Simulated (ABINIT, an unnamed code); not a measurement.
**CsCl (Pm-3m): the LO frequency by hand**

How high does the longitudinal optical mode of CsCl (Pm-3m) lie, given the transverse one, the Born charge and ε∞?

Program: ABINIT 10.8.3. Level of theory: DFT LDA, scalar-relativistic, plane waves, PseudoDojo norm-conserving pseudopotentials. Results are calculated unless marked as measured.

**1. The relaxed structure**

Symmetry: Pm-3m, No. 221, cubic system. Conventional cell: a = 3.968 Å, b = 3.968 Å, c = 3.968 Å, α = 90.00°, β = 90.00°, γ = 90.00°. Cs has 8 Cl at 3.44 Å nearest. Cl has 8 Cs at 3.44 Å nearest. Farther neighbours and most contacts between anions are not listed.

Structure file:

```xyz
2
Lattice="3.9680 0.0000 0.0000 0.0000 3.9680 0.0000 0.0000 0.0000 3.9680" Properties=species:S:1:pos:R:3 pbc="T T T"
Cs    0.0000    0.0000    0.0000
Cl    1.9840    1.9840    1.9840
```

This is the cell after its relaxation at this level of theory, not the database cell from which that began.

**2. What the response run gave**

A linear-response run on the relaxed cell, with the response to an electric field; only its zone-centre results are used. Cutoff 24 Ha, k mesh 6×6×6 with shifts.

Numbers of over 12 decimals in the logs are rounded to 6 here.

The log of the run:

```text
[banners, grids, parts of the stress and lines that vanish by symmetry left out]
- input  file    -> dfpt_gamma.abi
- output file    -> dfpt_gamma.abo
- root for input  files -> dfpt_gammai
[...]
DATASET    1 : space group Pm -3 m (#221); Bravais cP (primitive cubic)
[...]
nfft =       46656          nkpt =         108
[...]
DATASET    2 : space group Pm -3 m (#221); Bravais cP (primitive cubic)
[...]
nfft =       46656          nkpt =         108
[...]
DATASET    3 : space group Pm -3 m (#221); Bravais cP (primitive cubic)
[...]
mpw =        2397          nfft =       46656          nkpt =         108
[...]
== DATASET  1 ==================================================================
[...]
cutoff_energies: {ecut:  24.0, pawecutdg:  -1.0, }
[...]
- 17.00000   7.00000  180309                  znucl, zion, pspdat
[...]
Perturbation : derivative vs k along direction   1
[...]
-ETOT  1  -11.747851218543     -1.175E+01 3.673E-02 0.000E+00
 ETOT  2  -11.761931062555     -1.408E-02 3.076E-04 0.000E+00
 ETOT  3  -11.762292725962     -3.617E-04 1.415E-05 0.000E+00
 ETOT  4  -11.762305526576     -1.280E-05 4.861E-07 0.000E+00
 ETOT  5  -11.762306010218     -4.836E-07 2.985E-08 0.000E+00
[...]
At SCF step   15   max residual=  1.00E-20 < tolwfr=  1.00E-20 =>converged.
[...]
Perturbation : derivative vs k along direction   2
[...]
-ETOT  1  -11.747896432692     -1.175E+01 3.444E-02 0.000E+00
[...]
At SCF step   15   max residual=  1.00E-20 < tolwfr=  1.00E-20 =>converged.
[...]
Perturbation : derivative vs k along direction   3
[...]
-ETOT  1  -11.747851219066     -1.175E+01 3.673E-02 0.000E+00
[...]
At SCF step   15   max residual=  1.00E-20 < tolwfr=  1.00E-20 =>converged.
[...]
1        1       1.0663672397   -0.0000000000
     1        2       0.0000000000    0.0000000000
     1        3       0.0000000000    0.0000000000
     2        1       0.0000000000    0.0000000000
     2        2       1.0663672397   -0.0000000000
     2        3       0.0000000000    0.0000000000
     3        1       0.0000000000    0.0000000000
     3        2       0.0000000000    0.0000000000
     3        3       1.0663672396   -0.0000000000
[...]
== DATASET  2 ==================================================================
[...]
cutoff_energies: {ecut:  24.0, pawecutdg:  -1.0, }
[...]
Perturbation : displacement of atom   1   along direction   1
[...]
1    4   1    4         3.1615198698        -0.0000000000
   1    4   2    4        -0.0000000000        -0.0000000000
   1    4   3    4        -0.0000000000        -0.0000000000
   2    4   1    4        -0.0000000000        -0.0000000000
   2    4   2    4         3.1615198698        -0.0000000000
   2    4   3    4        -0.0000000000        -0.0000000000
   3    4   1    4        -0.0000000000        -0.0000000000
   3    4   2    4        -0.0000000000        -0.0000000000
   3    4   3    4         3.1615198698        -0.0000000000
  Effective charges, in cartesian coordinates,
[...]
1    1   1    4         1.3518791690         0.0000000000
   2    1   1    4         0.0000000000         0.0000000000
   3    1   1    4         0.0000000000         0.0000000000
   1    2   1    4        -1.3518290735         0.0000000000
   2    2   1    4         0.0000000000         0.0000000000
[...]
Effective charges, in cartesian coordinates,
[...]
2    4   1    2         0.0000000000         0.0000000000
   3    4   1    2         0.0000000000         0.0000000000
   1    4   2    2         0.0000000000         0.0000000000
   2    4   2    2        -1.3518289390         0.0000000000
   3    4   2    2         0.0000000000         0.0000000000
   1    4   3    2         0.0000000000         0.0000000000
   2    4   3    2         0.0000000000         0.0000000000
   3    4   3    2        -1.3518289390         0.0000000000
  Phonon wavevector (reduced coordinates) :  0.00000  0.00000  0.00000
 Phonon energies in Hartree :
[...]
Phonon frequencies in cm-1    :
-  2.873808E-01  2.873810E-01  2.873814E-01  1.115762E+02  1.115762E+02
-  1.115762E+02
  Phonon at Gamma, with non-analyticity in the
[...]
Phonon energies in Hartree :
[...]
Phonon frequencies in cm-1    :
-  2.873808E-01  2.873810E-01  2.873908E-01  1.115762E+02  1.115762E+02
-  1.694589E+02
  Phonon at Gamma, with non-analyticity in the
[...]
Phonon energies in Hartree :
[...]
Phonon frequencies in cm-1    :
-  2.873808E-01  2.873814E-01  2.873904E-01  1.115762E+02  1.115762E+02
-  1.694589E+02
  Phonon at Gamma, with non-analyticity in the
[...]
Phonon energies in Hartree :
[...]
Phonon frequencies in cm-1    :
-  2.873810E-01  2.873814E-01  2.873902E-01  1.115762E+02  1.115762E+02
-  1.694589E+02
[...]
== DATASET  3 ==================================================================
[...]
cutoff_energies: {ecut:  24.0, pawecutdg:  -1.0, }
[...]
1          1       -0.000000000       -0.000000000       -0.000000000
[...]
1          2       -0.000000000       -0.000000000       -0.000000000
[...]
1          3       -0.000000000       -0.000000000       -0.000000000
[...]
2          1       -0.000000000       -0.000000000       -0.000000000
[...]
2          2       -0.000000000       -0.000000000       -0.000000000
[...]
2          3       -0.000000000       -0.000000000       -0.000000000
[...]
strten2     0.0000000000E+00  0.0000000000E+00  0.0000000000E+00
           strten3     0.0000000000E+00  0.0000000000E+00  0.0000000000E+00
================================================================================
```

| quantity | value |
| --- | --- |
| cell volume Ω (Å³) | 62.475 |
| mass of Cs (u) | 132.905 |
| mass of Cl (u) | 35.450 |
| Born charge of Cs, raw (e) | 1.352 |
| Born charge of Cl, raw (e) | -1.352 |
| ε∞ | 3.162 |
| ω(TO) after the sum rule (cm⁻¹) | 111.6 |

**3. The calculation**

The charges must sum to zero over the cell; taking off their mean, 0.000 e, leaves Z* = 1.352 e on Cs. In the polar mode Cs moves against Cl, so the reduced mass is μ = 132.91 × 35.45 / 168.36 = 27.985 u.

A longitudinal wave builds up a field that adds to the restoring force: ω(LO)² = ω(TO)² + 4π Z*² / (μ Ω ε∞), in Hartree atomic units. With μ = 51014 electron masses and Ω = 421.61 bohr³ the second term is 3.3773e-07 Ha², or 16268 cm⁻² (1 Ha = 219474.6 cm⁻¹).

So ω(LO) = √(12448 + 16268) = 169.5 cm⁻¹, and by the Lyddane-Sachs-Teller relation ε₀ = ε∞ (ω(LO)/ω(TO))² = 7.29.

**4. Check against the program**

The analysis program adds the same non-analytic term to the full matrix.

The log of the run:

```text
[banners, grids, parts of the stress and lines that vanish by symmetry left out]
-outvars_anaddb: echo values of input variables ----------------------

 Flags :
[...]
Dielectric Tensor and Effective Charges
[...]
Effective charge tensors after
[...]
1          1       -0.000000000       -0.000000000       -0.000000000
[...]
1          2       -0.000000000       -0.000000000       -0.000000000
[...]
1          3       -0.000000000       -0.000000000       -0.000000000
[...]
2          1       -0.000000000       -0.000000000       -0.000000000
[...]
2          2       -0.000000000       -0.000000000       -0.000000000
[...]
2          3       -0.000000000       -0.000000000       -0.000000000
[...]
Phonon wavevector (reduced coordinates) :  0.00000  0.00000  0.00000
 Phonon energies in Hartree :
[...]
Phonon energies in meV     :
-  0.000000E+00  0.000000E+00  0.000000E+00  1.383352E+01  1.383352E+01
-  1.383352E+01
 Phonon frequencies in cm-1    :
-  0.000000E+00  0.000000E+00  0.000000E+00  1.115748E+02  1.115748E+02
-  1.115748E+02
 Phonon frequencies in Thz     :
-  0.000000E+00  0.000000E+00  0.000000E+00  3.344929E+00  3.344929E+00
-  3.344929E+00
 Phonon energies in Kelvin  :
-  0.000000E+00  0.000000E+00  0.000000E+00  1.605313E+02  1.605313E+02
-  1.605313E+02
[...]
-  1  0.00000000E+00  0.00000000E+00  1.80510664E-03
-     0.00000000E+00  0.00000000E+00  0.00000000E+00
-  2  0.00000000E+00  0.00000000E+00  1.80510740E-03
-     0.00000000E+00  0.00000000E+00  0.00000000E+00
[...]
-  1  0.00000000E+00  1.80510664E-03  0.00000000E+00
-     0.00000000E+00  0.00000000E+00  0.00000000E+00
-  2  0.00000000E+00  1.80510740E-03  0.00000000E+00
-     0.00000000E+00  0.00000000E+00  0.00000000E+00
[...]
-  1  1.80510664E-03  0.00000000E+00  0.00000000E+00
-     0.00000000E+00  0.00000000E+00  0.00000000E+00
-  2  1.80510740E-03  0.00000000E+00  0.00000000E+00
-     0.00000000E+00  0.00000000E+00  0.00000000E+00
[...]
-  1  0.00000000E+00  0.00000000E+00  9.32301410E-04
-     0.00000000E+00  0.00000000E+00  0.00000000E+00
-  2  0.00000000E+00  0.00000000E+00 -3.49501922E-03
-     0.00000000E+00  0.00000000E+00  0.00000000E+00
[...]
-  1  0.00000000E+00 -9.32301410E-04  0.00000000E+00
-     0.00000000E+00  0.00000000E+00  0.00000000E+00
-  2  0.00000000E+00  3.49501922E-03  0.00000000E+00
-     0.00000000E+00  0.00000000E+00  0.00000000E+00
[...]
-  1  9.32301410E-04  0.00000000E+00  0.00000000E+00
-     0.00000000E+00  0.00000000E+00  0.00000000E+00
-  2 -3.49501922E-03  0.00000000E+00  0.00000000E+00
[...]
-  2.101024E+01
 Phonon frequencies in cm-1    :
-  0.000000E+00  0.000000E+00  0.000000E+00  1.115748E+02  1.115748E+02
-  1.694590E+02
 Phonon frequencies in Thz     :
-  0.000000E+00  0.000000E+00  0.000000E+00  3.344929E+00  3.344929E+00
-  5.080252E+00
 Phonon energies in Kelvin  :
-  0.000000E+00  0.000000E+00  0.000000E+00  1.605313E+02  1.605313E+02
-  2.438137E+02
[...]
-  1  0.00000000E+00  0.00000000E+00  1.80510664E-03
[...]
-  2  0.00000000E+00  0.00000000E+00  1.80510740E-03
[...]
Phonon at Gamma, with non-analyticity in the
[...]
Phonon energies in Hartree :
[...]
Phonon energies in meV     :
-  0.000000E+00  0.000000E+00  0.000000E+00  1.383352E+01  1.383352E+01
-  2.101024E+01
 Phonon frequencies in cm-1    :
-  0.000000E+00  0.000000E+00  0.000000E+00  1.115748E+02  1.115748E+02
-  1.694590E+02
 Phonon frequencies in Thz     :
-  0.000000E+00  0.000000E+00  0.000000E+00  3.344929E+00  3.344929E+00
-  5.080252E+00
 Phonon energies in Kelvin  :
-  0.000000E+00  0.000000E+00  0.000000E+00  1.605313E+02  1.605313E+02
-  2.438137E+02
[...]
Phonon at Gamma, with non-analyticity in the
[...]
Phonon energies in Hartree :
[...]
Phonon energies in meV     :
-  0.000000E+00  0.000000E+00  0.000000E+00  1.383352E+01  1.383352E+01
-  2.101024E+01
 Phonon frequencies in cm-1    :
-  0.000000E+00  0.000000E+00  0.000000E+00  1.115748E+02  1.115748E+02
-  1.694590E+02
 Phonon frequencies in Thz     :
-  0.000000E+00  0.000000E+00  0.000000E+00  3.344929E+00  3.344929E+00
-  5.080252E+00
 Phonon energies in Kelvin  :
-  0.000000E+00  0.000000E+00  0.000000E+00  1.605313E+02  1.605313E+02
-  2.438137E+02
[...]
-  1  4.66601958E-07 -1.80510609E-03 -1.37588234E-06
[...]
-  2  4.66744726E-07 -1.80510670E-03 -1.37574035E-06
[...]
-  1  1.80510658E-03  4.66393602E-07  3.52334596E-07
[...]
-  2  1.80510719E-03  4.66251232E-07  3.52192178E-07
[...]
-  1  1.01418669E-04  6.02650176E-04 -7.04068845E-04
[...]
-  2 -3.80199142E-04 -2.25921996E-03  2.63941910E-03
[...]
-  1  7.54434579E-04 -4.65048433E-04 -2.89386146E-04
[...]
-  2 -2.82823058E-03  1.74337740E-03  1.08485317E-03
[...]
-         0.000000000       0.000000000       0.000000000
-         0.000000000       0.000000000       0.000000000
[...]
-         0.000000000       0.000000000       0.000000000
-         0.000000000       0.000000000       0.000000000
-         0.000000000       0.000000000       0.000000000
[...]
-         0.000000000       0.000000000       0.000000000
-         0.000000000       0.000000000       0.000000000
-         0.000000000       0.000000000       0.000000000
[...]
Direction                     Dielectric constant
[...]
0.00000   0.00000   1.00000      7.29277098
   1.00000   1.00000   1.00000      7.29277098
-
```

| quantity | by hand | program |
| --- | --- | --- |
| ω(LO) (cm⁻¹) | 169.5 | 169.5 |
| ε₀ | 7.29 | 7.29 |

**5. Outcome**

```
TO mode                    : 111.6 cm⁻¹
LO mode                    : 169.5 cm⁻¹
static dielectric constant : 7.293
```

In words: The LO mode of CsCl (Pm-3m) lies at 169 cm⁻¹, 58 cm⁻¹ above the TO mode; the formula meets the program within 0.1 cm⁻¹, as it must for a cubic crystal with one polar mode. ω(LO)² − ω(TO)² goes with Z*²/ε∞: an error of 5 % in ε∞ would move the LO mode by 2.3 cm⁻¹, and semilocal functionals tend to overestimate ε∞. These are harmonic values at zero temperature, at the volume of this functional, for the structure held cubic; stability elsewhere in the zone is no part of this calculation.

Wall times in the study that this comes from, which may hold more runs than are used here (ABINIT, LDA, CsCl, 2 atoms, k-mesh 6×6×6, cutoff 24 Ha), on shared hosts:

| run | hardware | wall time |
| --- | --- | --- |
| single point | 2 MPI ranks of Arm Neoverse N1 | 9.6 s |
| zone-centre linear response | 2 MPI ranks of Arm Neoverse N1 | 9.7 min |
| zone-centre analysis | 1 thread of Arm Neoverse N1 | 1.3 s |

Each time is that of one step. Some steps read the files of earlier runs, which need not all be listed here.

[Host names and launcher messages were left out of these logs when they were recorded.]

[Logs are printed without paths, hosts, clocks, repeated set-up lines and the standing remarks that a program may print on its own settings, such as how far it seeks lower states.]

[Hosts, paths, dates, database ids (printed as entryN), source tags and the programs' standing remarks are cut or masked in the printed files.]
